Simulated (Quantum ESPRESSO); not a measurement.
# Bands by layer and vacuum level of the (100) face of NaBi (slab Na3Bi2), part 6 of 7

Aim: the bands that angle-resolved photoemission would see on the (100) face of NaBi (slab Na3Bi2), and the vacuum level.

Quantum ESPRESSO 7.5; DFT, PBEsol, plane waves, norm-conserving PseudoDojo pseudopotentials, scalar-relativistic (the session's first sound run).

So far, work function, upper face (eV): step 5 (planar potential and vacuum level) 2.42.

## Step 7: Bands by layer (continued)

States with weight above 0.08 nearest the zero at X of the zone, within the window kept, -3.9 to 3.2 eV (levels that the program groups as degenerate share a row):

```tsv
E (eV)	weight, total	weight, top	weight, middle
-3.90	1.00	0.33	0.17
-3.07	1.00	0.40	0.05
-1.38	1.00	0.28	0.35
0.12	1.00	0.32	0.18
0.95	1.00	0.40	0.05
1.00	1.00	0.38	0.10
2.42	1.00	0.38	0.18
2.81	1.00	0.36	0.19
3.09	1.00	0.47	0.01
```

States with weight above 0.08 nearest the zero at Γ of the zone, within the window kept, -3.9 to 3.2 eV (levels that the program groups as degenerate share a row):

```tsv
E (eV)	weight, total	weight, top	weight, middle
-3.31	1.00	0.29	0.34
-1.63	1.00	0.32	0.18
-1.31	1.00	0.41	0.07
-0.85	1.00	0.40	0.05
0.12	1.00	0.39	0.15
1.26	1.00	0.33	0.16
1.47	1.00	0.38	0.07
2.06	1.00	0.39	0.04
2.42	1.00	0.08	0.02
```

States with weight above 0.08 nearest the zero at Y of the zone, within the window kept, -3.9 to 3.2 eV (levels that the program groups as degenerate share a row):

```tsv
E (eV)	weight, total	weight, top	weight, middle
-3.88	1.00	0.31	0.20
-2.96	1.00	0.41	0.05
-2.81	1.00	0.28	0.35
-0.38	1.00	0.37	0.11
0.68	1.00	0.40	0.14
1.33	1.00	0.46	0.02
2.35	1.00	0.44	0.07
3.11	1.00	0.40	0.04
3.17	1.00	0.32	0.18
```

States with weight above 0.08 nearest the zero at S of the zone, within the window kept, -3.9 to 3.2 eV (levels that the program groups as degenerate share a row):

```tsv
E (eV)	weight, total	weight, top	weight, middle
-3.52	1.00	0.33	0.17
-2.77	1.00	0.40	0.05
-1.75	1.00	0.32	0.20
-1.06	1.00	0.27	0.36
-0.93	1.00	0.40	0.05
1.60	1.00	0.31	0.20
1.66	1.00	0.34	0.14
2.52	1.00	0.42	0.04
3.22	1.00	0.38	0.19
```

## Step 8: With spin–orbit coupling: self-consistent run

This step: DFT, PBEsol, plane waves, norm-conserving PseudoDojo pseudopotentials, with spin-orbit coupling (Quantum ESPRESSO 7.5).

Spin–orbit coupling splits and shifts levels of heavy atoms, so the bands are solved again with spinors.

File scf.in:

```
&control
  calculation = 'scf'
  prefix = 'pes'
  outdir = './tmp'
  pseudo_dir = './pp'
  tprnfor = .true.
/
&system
  ibrav = 0
  nat = 5
  ntyp = 2
  ecutwfc = 88.0
  ecutrho = 352.0
  occupations = 'smearing'
  nbnd = 73
  smearing = 'fd'
  degauss = 0.00367
  noncolin = .true.
  lspinorb = .true.
/
&electrons
  conv_thr = 5e-09
  mixing_beta = 0.3
  electron_maxstep = 120
  mixing_mode = 'local-TF'
/
ATOMIC_SPECIES
Na 22.9898 Na.upf
Bi 208.9804 Bi.upf
CELL_PARAMETERS angstrom
 3.405203480 0.000000000 0.000000000
 0.000000000 4.867139050 0.000000000
 0.000000000 0.000000000 22.810405880
ATOMIC_POSITIONS crystal
Na 0.500000000 0.500000000 0.640023330
Bi 1.000000000 1.000000000 0.575211460
Na 0.500000000 0.500000000 0.500000000
Bi 1.000000000 1.000000000 0.424788540
Na 0.500000000 0.500000000 0.359976670
K_POINTS automatic
12 8 1 0 0 0
```

On the command line:

```
$ OMP_NUM_THREADS=1 mpirun -n 8 pw.x -nk 8 -in scf.in > scf.out
```

The program printed:

```text
[banner, memory and clock lines left out]
Program PWSCF v.7.5 starts

          URL

     Message from routine setup:
     using ibrav=0 with symmetry is DISCOURAGED, use correct ibrav instead

     G-vector sticks info

     bravais-lattice index     =            0
     lattice parameter (alat)  =       6.4349  a.u.
     unit-cell volume          =    2551.2113 (a.u.)^3
     number of atoms/cell      =            5
     number of atomic types    =            2
     number of electrons       =        57.00
     number of Kohn-Sham states=           73
     kinetic-energy cutoff     =      88.0000  Ry
     charge density cutoff     =     352.0000  Ry
     scf convergence threshold =      5.0E-09
     mixing beta               =       0.3000
     number of iterations used =            8  local-TF  mixing
     Exchange-correlation= PBESOL
                           (   1   4  10   8   0   0   0)
     Non magnetic calculation with spin-orbit

     celldm(1)=   6.434902  celldm(2)=   0.000000  celldm(3)=   0.000000
     celldm(4)=   0.000000  celldm(5)=   0.000000  celldm(6)=   0.000000

     crystal axes: (cart. coord. in units of alat)
               a(1) = (   1.000000   0.000000   0.000000 )
               a(2) = (   0.000000   1.429324   0.000000 )
               a(3) = (   0.000000   0.000000   6.698691 )

     reciprocal axes: (cart. coord. in units 2 pi/alat)
               b(1) = (  1.000000  0.000000  0.000000 )
               b(2) = (  0.000000  0.699631  0.000000 )
               b(3) = (  0.000000  0.000000  0.149283 )

     PseudoPot. # 1 for Na read from file:
     ./pp/Na.upf
     Pseudo is Norm-conserving, Zval =  9.0
     Generated using ONCVPSP code by D. R. Hamann
     Using radial grid of 2016 points,  6 beta functions with:
                l(1) =   0
                l(2) =   0
                l(3) =   1
                l(4) =   1
                l(5) =   1
                l(6) =   1

     PseudoPot. # 2 for Bi read from file:
     ./pp/Bi.upf
     Pseudo is Norm-conserving + core correction, Zval = 15.0
     Generated using ONCVPSP code by D. R. Hamann
     Using radial grid of 1562 points, 10 beta functions with:
                l(1) =   0
                l(2) =   0
                l(3) =   1
                l(4) =   1
                l(5) =   1
                l(6) =   1
                l(7) =   2
                l(8) =   2
                l(9) =   2
               l(10) =   2

     atomic species   valence    mass     pseudopotential
     Na                9.00    22.98980     Na( 1.00)
     Bi               15.00   208.98040     Bi( 1.00)

      8 Sym. Ops., with inversion, found

   Cartesian axes

     site n.     atom                  positions (alat units)
         1        Na     tau(   1) = (   0.5000000   0.7146620   4.2873185  )
         2        Bi     tau(   2) = (   1.0000000   1.4293240   3.8531638  )
         3        Na     tau(   3) = (   0.5000000   0.7146620   3.3493455  )
         4        Bi     tau(   4) = (   1.0000000   1.4293240   2.8455272  )
         5        Na     tau(   5) = (   0.5000000   0.7146620   2.4113725  )

     number of k points=    35  Fermi-Dirac smearing, width (Ry)=  0.0037
                       cart. coord. in units 2pi/alat
        k(    1) = (   0.0000000   0.0000000   0.0000000), wk =   0.0104167
        k(    2) = (   0.0000000   0.0874539   0.0000000), wk =   0.0208333
        k(    3) = (   0.0000000   0.1749079   0.0000000), wk =   0.0208333
        k(    4) = (   0.0000000   0.2623618   0.0000000), wk =   0.0208333
        k(    5) = (   0.0000000  -0.3498157   0.0000000), wk =   0.0104167
        k(    6) = (   0.0833333   0.0000000   0.0000000), wk =   0.0208333
        k(    7) = (   0.0833333   0.0874539   0.0000000), wk =   0.0416667
        k(    8) = (   0.0833333   0.1749079   0.0000000), wk =   0.0416667
        k(    9) = (   0.0833333   0.2623618   0.0000000), wk =   0.0416667
        k(   10) = (   0.0833333  -0.3498157   0.0000000), wk =   0.0208333
        k(   11) = (   0.1666667   0.0000000   0.0000000), wk =   0.0208333
        k(   12) = (   0.1666667   0.0874539   0.0000000), wk =   0.0416667
        k(   13) = (   0.1666667   0.1749079   0.0000000), wk =   0.0416667
        k(   14) = (   0.1666667   0.2623618   0.0000000), wk =   0.0416667
        k(   15) = (   0.1666667  -0.3498157   0.0000000), wk =   0.0208333
        k(   16) = (   0.2500000   0.0000000   0.0000000), wk =   0.0208333
[...]
k(   28) = (   0.4166667   0.1749079   0.0000000), wk =   0.0416667
        k(   29) = (   0.4166667   0.2623618   0.0000000), wk =   0.0416667
        k(   30) = (   0.4166667  -0.3498157   0.0000000), wk =   0.0208333
        k(   31) = (  -0.5000000   0.0000000   0.0000000), wk =   0.0104167
        k(   32) = (  -0.5000000   0.0874539   0.0000000), wk =   0.0208333
        k(   33) = (  -0.5000000   0.1749079   0.0000000), wk =   0.0208333
        k(   34) = (  -0.5000000   0.2623618   0.0000000), wk =   0.0208333
        k(   35) = (  -0.5000000  -0.3498157   0.0000000), wk =   0.0104167

     Dense  grid:   284597 G-vectors     FFT dimensions: (  40,  60, 270)

     Initial potential from superposition of free atoms

     starting charge      56.9788, renormalised to      57.0000

     negative rho (up, down):  1.399E-05 0.000E+00
     Starting wfcs are   66 randomized atomic wfcs +    7 random wfcs

     per-process dynamical memory:   814.5 Mb

     Self-consistent Calculation

     iteration #  1     ecut=    88.00 Ry     beta= 0.30
     Davidson diagonalization with overlap
     ethr =  1.00E-02,  avg # of iterations =  5.7

     Threshold (ethr) on eigenvalues was too large:
     Diagonalizing with lowered threshold

     Davidson diagonalization with overlap
     ethr =  4.41E-04,  avg # of iterations =  3.0

     total energy              =    -601.01580507 Ry
     estimated scf accuracy    <       0.24812094 Ry

     iteration #  2     ecut=    88.00 Ry     beta= 0.30
     Davidson diagonalization with overlap
     ethr =  4.35E-04,  avg # of iterations =  2.6

     negative rho (up, down):  8.180E-06 0.000E+00

     total energy              =    -600.94346926 Ry
     estimated scf accuracy    <       0.19551911 Ry

     iteration #  3     ecut=    88.00 Ry     beta= 0.30
     Davidson diagonalization with overlap
     ethr =  3.43E-04,  avg # of iterations =  7.5

     total energy              =    -600.96909093 Ry
     estimated scf accuracy    <       0.01846080 Ry

     iteration #  4     ecut=    88.00 Ry     beta= 0.30
     Davidson diagonalization with overlap
[...]
ethr =  4.72E-08,  avg # of iterations =  7.9

     negative rho (up, down):  1.940E-04 0.000E+00

     total energy              =    -600.96553667 Ry
     estimated scf accuracy    <       0.00003044 Ry

     iteration # 13     ecut=    88.00 Ry     beta= 0.30
     Davidson diagonalization with overlap
     ethr =  4.72E-08,  avg # of iterations =  2.7

     negative rho (up, down):  8.361E-05 0.000E+00

     total energy              =    -600.96553777 Ry
     estimated scf accuracy    <       0.00000244 Ry

     iteration # 14     ecut=    88.00 Ry     beta= 0.30
     Davidson diagonalization with overlap
     ethr =  4.28E-09,  avg # of iterations =  4.1

     negative rho (up, down):  1.639E-05 0.000E+00

     total energy              =    -600.96553717 Ry
     estimated scf accuracy    <       0.00000025 Ry

     iteration # 15     ecut=    88.00 Ry     beta= 0.30
     Davidson diagonalization with overlap
     ethr =  4.32E-10,  avg # of iterations =  5.5

     total energy              =    -600.96553735 Ry
     estimated scf accuracy    <       0.00000003 Ry

     iteration # 16     ecut=    88.00 Ry     beta= 0.30
     Davidson diagonalization with overlap
     ethr =  5.04E-11,  avg # of iterations =  2.8

     negative rho (up, down):  1.532E-06 0.000E+00

     total energy              =    -600.96553748 Ry
     estimated scf accuracy    <       0.00000001 Ry

     iteration # 17     ecut=    88.00 Ry     beta= 0.30
     Davidson diagonalization with overlap
     ethr =  1.79E-11,  avg # of iterations =  4.7

     End of self-consistent calculation

          k = 0.0000 0.0000 0.0000 ( 35637 PWs)   bands (ev):

   -51.8418 -51.8418 -51.8418 -51.8418 -51.3986 -51.3986 -24.0564 -24.0564
   -24.0555 -24.0555 -23.8896 -23.8896 -23.8881 -23.8881 -23.8509 -23.8509
   -23.8509 -23.8509 -23.6125 -23.6125 -23.4452 -23.4452 -23.4188 -23.4188
   -22.7870 -22.7870 -22.7802 -22.7802 -22.7236 -22.7236 -22.7141 -22.7141
   -19.8356 -19.8356 -19.8213 -19.8213 -19.7394 -19.7394 -19.7384 -19.7384
   -19.7189 -19.7189 -19.7080 -19.7080 -10.3151 -10.3151  -9.5626  -9.5626
    -2.4988  -2.4988  -1.0925  -1.0925  -0.1358  -0.1358   0.0379   0.0379
     1.1140   1.1140   2.2319   2.2319   2.3636   2.3636   3.0351   3.0351
     3.4005   3.4005   4.1030   4.1030   4.6114   4.6114   4.7474   4.7474
     5.1389

          k = 0.0000 0.0875 0.0000 ( 35597 PWs)   bands (ev):

   -51.8418 -51.8418 -51.8418 -51.8418 -51.3986 -51.3986 -24.0564 -24.0564
   -24.0555 -24.0555 -23.8895 -23.8895 -23.8881 -23.8881 -23.8510 -23.8510
   -23.8509 -23.8509 -23.6126 -23.6126 -23.4451 -23.4451 -23.4188 -23.4188
   -22.7869 -22.7869 -22.7802 -22.7802 -22.7235 -22.7235 -22.7144 -22.7144
   -19.8356 -19.8356 -19.8213 -19.8213 -19.7390 -19.7390 -19.7386 -19.7386
   -19.7190 -19.7190 -19.7077 -19.7077 -10.2883 -10.2883  -9.5405  -9.5405
    -2.4563  -2.4563  -1.5076  -1.5076  -0.5576  -0.5576   0.0071   0.0071
[...]
5.0885

          k = 0.0000 0.1749 0.0000 ( 35583 PWs)   bands (ev):

[...]
5.1406

          k = 0.0000 0.2624 0.0000 ( 35632 PWs)   bands (ev):

[...]
5.2333

          k = 0.0000-0.3498 0.0000 ( 35536 PWs)   bands (ev):

[...]
5.1302

          k = 0.0833 0.0000 0.0000 ( 35633 PWs)   bands (ev):

[...]
4.9359

          k = 0.0833 0.0875 0.0000 ( 35612 PWs)   bands (ev):

[...]
4.6409

          k = 0.0833 0.1749 0.0000 ( 35595 PWs)   bands (ev):

[...]
5.1485

          k = 0.0833 0.2624 0.0000 ( 35595 PWs)   bands (ev):

[...]
5.1906

          k = 0.0833-0.3498 0.0000 ( 35596 PWs)   bands (ev):

[...]
5.2017

          k = 0.1667 0.0000 0.0000 ( 35567 PWs)   bands (ev):

[...]
5.1752

          k = 0.1667 0.0875 0.0000 ( 35592 PWs)   bands (ev):

[...]
4.8298

          k = 0.1667 0.1749 0.0000 ( 35601 PWs)   bands (ev):

[...]
5.3773

          k = 0.1667 0.2624 0.0000 ( 35570 PWs)   bands (ev):

[...]
5.3933

          k = 0.1667-0.3498 0.0000 ( 35604 PWs)   bands (ev):

[...]
5.4586

          k = 0.2500 0.0000 0.0000 ( 35519 PWs)   bands (ev):

[...]
5.5942

          k = 0.2500 0.0875 0.0000 ( 35567 PWs)   bands (ev):

[...]
k = 0.2500 0.1749 0.0000 ( 35577 PWs)   bands (ev):

[...]
k = 0.2500 0.2624 0.0000 ( 35588 PWs)   bands (ev):

[...]
k = 0.2500-0.3498 0.0000 ( 35562 PWs)   bands (ev):

[...]
k = 0.3333 0.0000 0.0000 ( 35549 PWs)   bands (ev):

[...]
k = 0.3333 0.0875 0.0000 ( 35554 PWs)   bands (ev):

[...]
k = 0.3333 0.1749 0.0000 ( 35529 PWs)   bands (ev):

[...]
k = 0.3333 0.2624 0.0000 ( 35535 PWs)   bands (ev):

[...]
k = 0.3333-0.3498 0.0000 ( 35574 PWs)   bands (ev):

[...]
k = 0.4167 0.0000 0.0000 ( 35530 PWs)   bands (ev):

[...]
k = 0.4167 0.0875 0.0000 ( 35533 PWs)   bands (ev):

[...]
k = 0.4167 0.1749 0.0000 ( 35479 PWs)   bands (ev):

[...]
5.5101

          k = 0.4167 0.2624 0.0000 ( 35518 PWs)   bands (ev):

[...]
5.5863

          k = 0.4167-0.3498 0.0000 ( 35540 PWs)   bands (ev):

[...]
5.8532

          k =-0.5000 0.0000 0.0000 ( 35584 PWs)   bands (ev):

[...]
5.7842

          k =-0.5000 0.0875 0.0000 ( 35540 PWs)   bands (ev):

[...]
5.5695

          k =-0.5000 0.1749 0.0000 ( 35508 PWs)   bands (ev):

[...]
5.8506

          k =-0.5000 0.2624 0.0000 ( 35494 PWs)   bands (ev):

[...]
5.7653

          k =-0.5000-0.3498 0.0000 ( 35552 PWs)   bands (ev):

[...]
-24.0670 -24.0670 -23.9077 -23.9077 -23.9064 -23.9064 -23.8601 -23.8601
   -23.8598 -23.8598 -23.6252 -23.6252 -23.4616 -23.4616 -23.4292 -23.4292
   -22.7574 -22.7574 -22.7458 -22.7458 -22.7220 -22.7220 -22.7185 -22.7185
   -19.7941 -19.7941 -19.7883 -19.7883 -19.7462 -19.7462 -19.7104 -19.7104
   -19.7049 -19.7049 -19.7020 -19.7020  -8.5889  -8.5889  -7.8674  -7.8674
    -2.7833  -2.7833  -2.2250  -2.2250  -0.7488  -0.7488  -0.2127  -0.2127
     0.4922   0.4922   2.5749   2.5749   2.6774   2.6774   3.4948   3.4948
     4.1922   4.1922   4.4377   4.4377   4.9517   4.9517   5.4777   5.4937
     5.4937

     the Fermi energy is     1.1410 ev

!    total energy              =    -600.96553750 Ry
     estimated scf accuracy    <          1.6E-09 Ry
     smearing contrib. (-TS)   =      -0.00081444 Ry
     internal energy E=F+TS    =    -600.96472306 Ry

     The total energy is F=E-TS. E is the sum of the following terms:
     one-electron contribution =   -2491.64717512 Ry
     hartree contribution      =    1253.05181229 Ry
     xc contribution           =    -125.92641678 Ry
     ewald contribution        =     763.55705655 Ry

     convergence has been achieved in  17 iterations

     Forces acting on atoms (cartesian axes, Ry/au):

     atom    1 type  1   force =     0.00000000    0.00000000    0.00053854
     atom    2 type  2   force =     0.00000000    0.00000000    0.00645305
     atom    3 type  1   force =     0.00000000    0.00000000    0.00000000
     atom    4 type  2   force =     0.00000000    0.00000000   -0.00645305
     atom    5 type  1   force =     0.00000000    0.00000000   -0.00053854

     Total force =     0.009158     Total SCF correction =     0.000059

     XML data file, charge density, pseudopotentials, collected wavefunctions

                                        0.00s GPU  (     645 calls)
```

It took 13 min on 8 MPI ranks of Arm Neoverse V2, shared host.

Numbers from this step:

- free energy: -8176.5527 eV
- Fermi energy: 1.141 eV

## Step 9: With spin–orbit coupling: planar potential

pp.x writes the bare plus Hartree potential and average.x takes its planar mean, whose flat part in the vacuum is the vacuum level.

File pp.in:

```
&inputpp
  prefix = 'pes'
  outdir = './tmp'
  filplot = 'v.dat'
  plot_num = 11
/
```

File average.in:

```
1
v.dat
1.0
400
3
3.779
```

On the command line:

```
$ OMP_NUM_THREADS=1 pp.x -in pp.in > pp.out
$ OMP_NUM_THREADS=1 average.x < average.in > average.out
```

The program printed:

```text
[banner, memory and clock lines left out]
Program POST-PROC v.7.5 starts

          URL

     ./tmp/pes.save/

     IMPORTANT: XC functional enforced from input :
     Exchange-correlation= PBESOL
                           (   1   4  10   8   0   0   0)
     Any further DFT definition will be discarded
     Please, verify this is what you really want

     G-vector sticks info

     Calling punch_plot, plot_num =  11
     Writing data to file  v.dat
     Message from routine chdens:
     namelist plot not found or invalid, exiting
```

It took 2 s on 1 MPI rank.

This step gave:

```yaml
work_function_upper_face: 2.31 eV
work_function_lower_face: 2.31 eV
```

The planar mean, electrostatic potential oscillates, so the rows of the table below give means over windows of 2.17 Å about each position, cut where the curve ends. Its maxima inside the range that stand out by 2 % of the span (Å: eV): 8.7: -2.38, 10.8: -0.969, 12.0: -0.969, 14.1: -2.38. Its minima: 8.3: -3.60, 9.7: -9.60, 11.4: -3.23, 13.1: -9.60, 14.5: -3.60.

From the Fermi level. The planar mean, electrostatic potential by z; means over each step:

```tsv
z (Å)	planar mean, electrostatic potential (eV)
1.08	2.31
3.25	2.31
5.42	2.22
7.59	-0.503
9.77	-5.41
11.93	-3.28
14.11	-4.39
16.27	1.72
18.45	2.30
20.62	2.31
```

[end of part 6 of 7]

[Logs are printed without paths, hosts, clocks, repeated set-up lines and the standing remarks that a program may print on its own settings, such as how far it seeks lower states.]

[Hosts, paths, dates, database ids (printed as entryN), source tags and the programs' standing remarks are cut or masked in the printed files.]

[Maps of the electrostatic potential energy from the unnamed code leave out the sawtooth potential of an applied field or a dipole correction, so their vacuum need not be flat; work functions include it.]
